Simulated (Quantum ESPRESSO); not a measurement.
# Monolayer H-WS2: surface electronic structure, part 7 of 8

Wanted: the bands by layer, the work function or ionisation potential, and valence spectra of monolayer H-WS2.

From the literature, measured:
- Spin–orbit splitting, valence band splitting at K: 0.42 eV (k-resolved PEEM (microARPES), EDC fits; transferred single layer on hBN flake, annealed in UHV). “Imaging microscopic electronic contrasts at the interface of single-layer WS2 with oxide and boron nitride substrates”, 2019, arxiv:1903.10400.
- Band energy, valence band maximum at K above the local valence band maximum at Gamma: 0.2 eV (k-resolved PEEM (microARPES), EDC fits; transferred single layer; same offset found on SiO2, TiO2 and hBN; one value quoted for all three substrates (hBN, SiO2, TiO2); bands strongly broadened on the oxides). “Imaging microscopic electronic contrasts at the interface of single-layer WS2 with oxide and boron nitride substrates”, 2019, arxiv:1903.10400.
- Spin–orbit splitting, valence band maximum at K, twist angle 33 deg: 440 meV (nano-ARPES; CVD monolayer flake 1 transferred onto epitaxial graphene; 70 K; Transferred flake on graphene, tensile strain inferred from DFT comparison; splitting varies with twist angle). “Strain and Spin-Orbit Coupling Engineering in Twisted WS2/Graphene Heterobilayer”, 2021, pmc:8625993.

Quantum ESPRESSO 7.5; DFT, PBEsol, plane waves, ultrasoft GBRV pseudopotentials, scalar-relativistic (the session's first sound run).

So far: The crystal that the slab is cut from; Relaxing the atoms; Self-consistent run; Planar potential and vacuum level; Projected DOS and spectra; Bands by layer.

## Step 8: With spin–orbit coupling: self-consistent run

This step: DFT, PBEsol, plane waves, norm-conserving PseudoDojo pseudopotentials, with spin-orbit coupling (Quantum ESPRESSO 7.5).

Spin–orbit coupling splits and shifts levels of heavy atoms, so the bands are solved again with spinors.

The input, scf.in:

```
&control
  calculation = 'scf'
  prefix = 'pes'
  outdir = './tmp'
  pseudo_dir = './pp'
  tprnfor = .true.
/
&system
  ibrav = 0
  nat = 3
  ntyp = 2
  ecutwfc = 74.0
  ecutrho = 296.0
  occupations = 'smearing'
  nbnd = 42
  smearing = 'fd'
  degauss = 0.00147
  noncolin = .true.
  lspinorb = .true.
/
&electrons
  conv_thr = 1.8e-08
  mixing_beta = 0.3
  electron_maxstep = 120
  mixing_mode = 'local-TF'
/
ATOMIC_SPECIES
S 32.0600 S.upf
W 183.8400 W.upf
CELL_PARAMETERS angstrom
 3.115323030 -0.000000000 0.000000000
 -1.557661520 2.697948890 0.000000000
 0.000000000 0.000000000 18.127251890
ATOMIC_POSITIONS crystal
S 0.666666670 0.333333330 0.587055030
W 0.333333330 0.666666670 0.500067130
S 0.666666670 0.333333330 0.413079490
K_POINTS automatic
12 12 1 0 0 0
```

Started as:

```sh
$ OMP_NUM_THREADS=1 mpirun -n 4 pw.x -nk 4 -in scf.in > scf.out
```

The log of the run:

```text
[banner, memory and clock lines left out]
Program PWSCF v.7.5 starts

          URL

     Message from routine setup:
     using ibrav=0 with symmetry is DISCOURAGED, use correct ibrav instead

     G-vector sticks info

     bravais-lattice index     =            0
     lattice parameter (alat)  =       5.8871  a.u.
     unit-cell volume          =    1028.1711 (a.u.)^3
     number of atoms/cell      =            3
     number of atomic types    =            2
     number of electrons       =        26.00
     number of Kohn-Sham states=           42
     kinetic-energy cutoff     =      74.0000  Ry
     charge density cutoff     =     296.0000  Ry
     scf convergence threshold =      1.8E-08
     mixing beta               =       0.3000
     number of iterations used =            8  local-TF  mixing
     Exchange-correlation= PBESOL
                           (   1   4  10   8   0   0   0)
     Non magnetic calculation with spin-orbit

     celldm(1)=   5.887107  celldm(2)=   0.000000  celldm(3)=   0.000000
     celldm(4)=   0.000000  celldm(5)=   0.000000  celldm(6)=   0.000000

     crystal axes: (cart. coord. in units of alat)
               a(1) = (   1.000000  -0.000000   0.000000 )
               a(2) = (  -0.500000   0.866025   0.000000 )
               a(3) = (   0.000000   0.000000   5.818739 )

     reciprocal axes: (cart. coord. in units 2 pi/alat)
               b(1) = (  1.000000  0.577350 -0.000000 )
               b(2) = (  0.000000  1.154701 -0.000000 )
               b(3) = ( -0.000000 -0.000000  0.171859 )

     PseudoPot. # 1 for S  read from file:
     ./pp/S.upf
     Pseudo is Norm-conserving + core correction, Zval =  6.0
     Generated using ONCVPSP code by D. R. Hamann
     Using radial grid of 1146 points, 10 beta functions with:
                l(1) =   0
                l(2) =   0
                l(3) =   1
                l(4) =   1
                l(5) =   1
                l(6) =   1
                l(7) =   2
                l(8) =   2
                l(9) =   2
               l(10) =   2

     PseudoPot. # 2 for W  read from file:
     ./pp/W.upf
     Pseudo is Norm-conserving + core correction, Zval = 14.0
     Generated using ONCVPSP code by D. R. Hamann
     Using radial grid of 1396 points, 14 beta functions with:
                l(1) =   0
                l(2) =   0
                l(3) =   1
                l(4) =   1
                l(5) =   1
                l(6) =   1
                l(7) =   2
                l(8) =   2
                l(9) =   2
               l(10) =   2
               l(11) =   3
               l(12) =   3
               l(13) =   3
               l(14) =   3

     atomic species   valence    mass     pseudopotential
     S                 6.00    32.06000     S ( 1.00)
     W                14.00   183.84000     W ( 1.00)

      6 Sym. Ops. (no inversion) found

   Cartesian axes

     site n.     atom                  positions (alat units)
         1        S      tau(   1) = (   0.5000000   0.2886751   3.4159201  )
         2        W      tau(   2) = (  -0.0000000   0.5773503   2.9097602  )
         3        S      tau(   3) = (   0.5000000   0.2886751   2.4036018  )

     number of k points=    19  Fermi-Dirac smearing, width (Ry)=  0.0015
                       cart. coord. in units 2pi/alat
        k(    1) = (   0.0000000   0.0000000   0.0000000), wk =   0.0069444
        k(    2) = (   0.0000000   0.0962250   0.0000000), wk =   0.0416667
        k(    3) = (   0.0000000   0.1924501   0.0000000), wk =   0.0416667
        k(    4) = (   0.0000000   0.2886751   0.0000000), wk =   0.0416667
        k(    5) = (   0.0000000   0.3849002   0.0000000), wk =   0.0416667
        k(    6) = (   0.0000000   0.4811252   0.0000000), wk =   0.0416667
        k(    7) = (   0.0000000  -0.5773503   0.0000000), wk =   0.0208333
        k(    8) = (   0.0833333   0.1443376   0.0000000), wk =   0.0416667
        k(    9) = (   0.0833333   0.2405626   0.0000000), wk =   0.0833333
        k(   10) = (   0.0833333   0.3367877   0.0000000), wk =   0.0833333
        k(   11) = (   0.0833333   0.4330127   0.0000000), wk =   0.0833333
        k(   12) = (   0.0833333   0.5292377   0.0000000), wk =   0.0833333
        k(   13) = (   0.1666667   0.2886751   0.0000000), wk =   0.0416667
        k(   14) = (   0.1666667   0.3849002   0.0000000), wk =   0.0833333
        k(   15) = (   0.1666667   0.4811252   0.0000000), wk =   0.0833333
        k(   16) = (   0.1666667   0.5773503   0.0000000), wk =   0.0416667
        k(   17) = (   0.2500000   0.4330127   0.0000000), wk =   0.0416667
        k(   18) = (   0.2500000   0.5292377   0.0000000), wk =   0.0833333
        k(   19) = (   0.3333333   0.5773503   0.0000000), wk =   0.0138889

     Dense  grid:    88297 G-vectors     FFT dimensions: (  36,  36, 192)

     Initial potential from superposition of free atoms

     starting charge      25.9995, renormalised to      26.0000

     negative rho (up, down):  2.106E-05 0.000E+00
     Starting wfcs are   36 randomized atomic wfcs +    6 random wfcs

     per-process dynamical memory:   200.6 Mb

     Self-consistent Calculation

     iteration #  1     ecut=    74.00 Ry     beta= 0.30
     Davidson diagonalization with overlap
     ethr =  1.00E-02,  avg # of iterations =  7.7

     Threshold (ethr) on eigenvalues was too large:
     Diagonalizing with lowered threshold

     Davidson diagonalization with overlap
     ethr =  2.93E-04,  avg # of iterations =  6.9

     total energy              =    -196.23464841 Ry
     estimated scf accuracy    <       0.08956231 Ry

     iteration #  2     ecut=    74.00 Ry     beta= 0.30
     Davidson diagonalization with overlap
     ethr =  3.44E-04,  avg # of iterations =  1.1

     total energy              =    -196.21176761 Ry
     estimated scf accuracy    <       0.05745840 Ry

     iteration #  3     ecut=    74.00 Ry     beta= 0.30
     Davidson diagonalization with overlap
     ethr =  2.21E-04,  avg # of iterations =  3.3

     total energy              =    -196.21799474 Ry
     estimated scf accuracy    <       0.01116623 Ry

     iteration #  4     ecut=    74.00 Ry     beta= 0.30
     Davidson diagonalization with overlap
     ethr =  4.29E-05,  avg # of iterations =  5.7

     total energy              =    -196.21754897 Ry
     estimated scf accuracy    <       0.00431136 Ry

     iteration #  5     ecut=    74.00 Ry     beta= 0.30
     Davidson diagonalization with overlap
     ethr =  1.66E-05,  avg # of iterations =  5.6

     total energy              =    -196.21752089 Ry
     estimated scf accuracy    <       0.00122737 Ry

     iteration #  6     ecut=    74.00 Ry     beta= 0.30
     Davidson diagonalization with overlap
     ethr =  4.72E-06,  avg # of iterations =  8.3

     total energy              =    -196.21748737 Ry
     estimated scf accuracy    <       0.00117849 Ry

     iteration #  7     ecut=    74.00 Ry     beta= 0.30
     Davidson diagonalization with overlap
     ethr =  4.53E-06,  avg # of iterations =  2.2

     negative rho (up, down):  5.809E-04 0.000E+00

     total energy              =    -196.21749913 Ry
     estimated scf accuracy    <       0.00039763 Ry

     iteration #  8     ecut=    74.00 Ry     beta= 0.30
     Davidson diagonalization with overlap
     ethr =  1.53E-06,  avg # of iterations =  7.0

     negative rho (up, down):  1.163E-03 0.000E+00

     total energy              =    -196.21755997 Ry
     estimated scf accuracy    <       0.00007830 Ry

     iteration #  9     ecut=    74.00 Ry     beta= 0.30
     Davidson diagonalization with overlap
     ethr =  3.01E-07,  avg # of iterations =  2.7

     negative rho (up, down):  7.542E-04 0.000E+00

     total energy              =    -196.21761779 Ry
     estimated scf accuracy    <       0.00005780 Ry

     iteration # 10     ecut=    74.00 Ry     beta= 0.30
     Davidson diagonalization with overlap
     ethr =  2.22E-07,  avg # of iterations =  6.7

     negative rho (up, down):  3.964E-04 0.000E+00

     total energy              =    -196.21762072 Ry
     estimated scf accuracy    <       0.00000167 Ry

     iteration # 11     ecut=    74.00 Ry     beta= 0.30
     Davidson diagonalization with overlap
     ethr =  6.42E-09,  avg # of iterations =  5.0

     negative rho (up, down):  1.623E-05 0.000E+00

     total energy              =    -196.21762100 Ry
     estimated scf accuracy    <       0.00000192 Ry

     iteration # 12     ecut=    74.00 Ry     beta= 0.30
     Davidson diagonalization with overlap
     ethr =  6.42E-09,  avg # of iterations =  7.7

     negative rho (up, down):  1.459E-05 0.000E+00

     total energy              =    -196.21762159 Ry
     estimated scf accuracy    <       0.00000003 Ry

     iteration # 13     ecut=    74.00 Ry     beta= 0.30
     Davidson diagonalization with overlap
     ethr =  9.87E-11,  avg # of iterations =  3.8

     negative rho (up, down):  4.357E-08 0.000E+00

     total energy              =    -196.21762164 Ry
     estimated scf accuracy    <       0.00000003 Ry

     iteration # 14     ecut=    74.00 Ry     beta= 0.30
     Davidson diagonalization with overlap
     ethr =  9.87E-11,  avg # of iterations =  4.3

     End of self-consistent calculation

          k = 0.0000 0.0000 0.0000 ( 10917 PWs)   bands (ev):

   -73.5335 -73.5335 -44.9382 -44.9382 -35.2299 -35.2299 -35.0158 -35.0158
   -14.8631 -14.8631 -13.1716 -13.1716  -6.4841  -6.4841  -2.8160  -2.8160
    -2.5400  -2.5400  -2.1704  -2.1704  -1.4778  -1.4778  -1.2462  -1.2462
    -0.0873  -0.0873   3.1162   3.1162   3.1595   3.1595   3.4198   3.4198
     3.4340   3.4340   5.2832   5.2832   5.6211   5.6212   5.8573   5.8573
     6.6266   6.6266

          k = 0.0000 0.0962 0.0000 ( 10970 PWs)   bands (ev):

   -73.5320 -73.5320 -44.9436 -44.9436 -35.2331 -35.2331 -35.0386 -35.0386
   -14.7378 -14.7378 -13.1240 -13.1240  -6.3354  -6.3354  -3.0311  -3.0311
    -2.5697  -2.5697  -2.4693  -2.4693  -1.5754  -1.5754  -1.2189  -1.2189
    -0.1293  -0.1293   2.9198   2.9199   3.1153   3.1153   3.2546   3.2546
     3.5032   3.5032   5.5204   5.5204   5.7649   5.7649   6.2894   6.2894
     6.8472   6.8472

          k = 0.0000 0.1925 0.0000 ( 11006 PWs)   bands (ev):

   -73.5277 -73.5277 -44.9585 -44.9585 -35.2470 -35.2470 -35.0950 -35.0950
   -14.3807 -14.3807 -12.9886 -12.9886  -5.9370  -5.9370  -3.7318  -3.7318
    -3.1761  -3.1761  -2.2200  -2.2200  -1.9953  -1.9953  -1.2900  -1.2900
    -0.3531  -0.3531   2.4537   2.4537   2.9983   2.9983   3.1312   3.1312
     3.9769   3.9769   5.9752   5.9752   6.1802   6.1802   6.9706   6.9706
     7.7601   7.7601

          k = 0.0000 0.2887 0.0000 ( 11030 PWs)   bands (ev):

   -73.5219 -73.5219 -44.9789 -44.9789 -35.2873 -35.2873 -35.1483 -35.1483
[...]
8.2054   8.2054

          k = 0.0000 0.3849 0.0000 ( 11064 PWs)   bands (ev):

[...]
8.4206   8.4207

          k = 0.0000 0.4811 0.0000 ( 11086 PWs)   bands (ev):

[...]
9.0140   9.0141

          k = 0.0000-0.5774 0.0000 ( 11090 PWs)   bands (ev):

[...]
9.3685   9.3687

          k = 0.0833 0.1443 0.0000 ( 10990 PWs)   bands (ev):

[...]
7.4774   7.4775

          k = 0.0833 0.2406 0.0000 ( 11019 PWs)   bands (ev):

[...]
8.3691   8.3788

          k = 0.0833 0.3368 0.0000 ( 11064 PWs)   bands (ev):

[...]
8.2873   8.3151

          k = 0.0833 0.4330 0.0000 ( 11059 PWs)   bands (ev):

[...]
8.8623   8.8799

          k = 0.0833 0.5292 0.0000 ( 11068 PWs)   bands (ev):

[...]
9.3346   9.3682

          k = 0.1667 0.2887 0.0000 ( 11046 PWs)   bands (ev):

[...]
8.3349   8.4049

          k = 0.1667 0.3849 0.0000 ( 11076 PWs)   bands (ev):

[...]
8.8528   8.8634

          k = 0.1667 0.4811 0.0000 ( 11078 PWs)   bands (ev):

[...]
9.3256   9.5626

          k = 0.1667 0.5774 0.0000 ( 11062 PWs)   bands (ev):

[...]
9.4846   9.4962

          k = 0.2500 0.4330 0.0000 ( 11066 PWs)   bands (ev):

[...]
9.1235   9.2335

          k = 0.2500 0.5292 0.0000 ( 11062 PWs)   bands (ev):

[...]
-4.3039  -4.2255  -3.6646  -3.5360  -3.3439  -3.2957  -2.2099  -2.1753
    -0.2944   0.0532   2.4642   2.5700   3.4975   3.5082   3.9752   4.3566
     5.6665   5.8970   6.4869   6.5480   7.7347   8.1370   9.2727   9.3012
     9.9226  10.0281

          k = 0.3333 0.5774 0.0000 ( 11058 PWs)   bands (ev):

   -73.5073 -73.5073 -45.0354 -45.0241 -35.4224 -35.3640 -35.2825 -35.2629
   -12.2464 -12.1293 -12.1135 -12.0091  -5.9233  -5.8729  -5.4338  -5.3955
    -4.7554  -4.3993  -3.8842  -3.7478  -3.2434  -3.2013  -2.3975  -2.3291
    -0.0606   0.3430   2.1648   2.2121   3.3513   3.3930   4.1762   4.6056
     5.9401   6.2198   6.7381   6.7426   7.1186   7.5778   9.4048   9.4541
    10.6710  10.8024

     the Fermi energy is     1.0724 ev

!    total energy              =    -196.21762167 Ry
     estimated scf accuracy    <          8.5E-10 Ry
     smearing contrib. (-TS)   =       0.00000000 Ry
     internal energy E=F+TS    =    -196.21762167 Ry

     The total energy is F=E-TS. E is the sum of the following terms:
     one-electron contribution =    -994.25949561 Ry
     hartree contribution      =     497.26876152 Ry
     xc contribution           =     -45.76321676 Ry
     ewald contribution        =     346.53632919 Ry

     convergence has been achieved in  14 iterations

     Forces acting on atoms (cartesian axes, Ry/au):

     atom    1 type  1   force =     0.00000000    0.00000000    0.00167556
     atom    2 type  2   force =     0.00000000    0.00000000    0.00000323
     atom    3 type  1   force =     0.00000000    0.00000000   -0.00167879

     Total force =     0.002372     Total SCF correction =     0.000068

     XML data file, charge density, pseudopotentials, collected wavefunctions

                                        0.00s GPU  (     445 calls)
```

Run time: 2.3 min. Hardware: 4 MPI ranks of Arm Neoverse V2, shared host; 9.1 min of CPU time.

This step gave:

```
free energy       : -2669.6767 eV
Fermi energy      : 1.072 eV
gap on the k-mesh : 1.629 eV
```

## Step 9: With spin–orbit coupling: planar potential

pp.x writes the bare plus Hartree potential and average.x takes its planar mean, whose flat part in the vacuum is the vacuum level.

The input, pp.in:

```
&inputpp
  prefix = 'pes'
  outdir = './tmp'
  filplot = 'v.dat'
  plot_num = 11
/
```

The input, average.in:

```
1
v.dat
1.0
400
3
3.779
```

Started as:

```sh
$ OMP_NUM_THREADS=1 pp.x -in pp.in > pp.out
$ OMP_NUM_THREADS=1 average.x < average.in > average.out
```

The log of the run:

```text
[banner, memory and clock lines left out]
Program POST-PROC v.7.5 starts

          URL

     ./tmp/pes.save/

     IMPORTANT: XC functional enforced from input :
     Exchange-correlation= PBESOL
                           (   1   4  10   8   0   0   0)
     Any further DFT definition will be discarded
     Please, verify this is what you really want

     G-vector sticks info

     Calling punch_plot, plot_num =  11
     Writing data to file  v.dat
     Message from routine chdens:
     namelist plot not found or invalid, exiting
```

It took 1.6 s on 1 MPI rank.

This step gave:

```
ionisation potential, upper face                                    : 5.481 eV
upper vacuum level less the lowest empty level (Kohn–Sham affinity) : 3.853 eV
ionisation potential, lower face                                    : 5.481 eV
```

From the valence-band maximum. Planar mean, electrostatic potential against z:

z (Å), planar mean, electrostatic potential (eV) and a bar from the least value:
```
        0        5.5 ##############################
        1        5.5 ##############################
        2        5.5 ##############################
        3        5.5 ##############################
        4        5.5 ##############################
        5        5.5 ##############################
        6        5.0 ##############################
        7       -5.0 #######################
        8       -7.9 #####################
        9      -37.7 
       10       -6.7 ######################
       11       -8.6 ####################
       12        4.8 ##############################
       13        5.4 ##############################
       14        5.5 ##############################
       15        5.5 ##############################
       16        5.5 ##############################
       17        5.5 ##############################
       18        5.5 ##############################
```

(Continued in part 8 of 8.)

[Logs are printed without paths, hosts, clocks, repeated set-up lines and the standing remarks that a program may print on its own settings, such as how far it seeks lower states.]

[Hosts, paths, dates, database ids (printed as entryN), source tags and the programs' standing remarks are cut or masked in the printed files.]

[Maps of the electrostatic potential energy from the unnamed code leave out the sawtooth potential of an applied field or a dipole correction, so their vacuum need not be flat; work functions include it.]
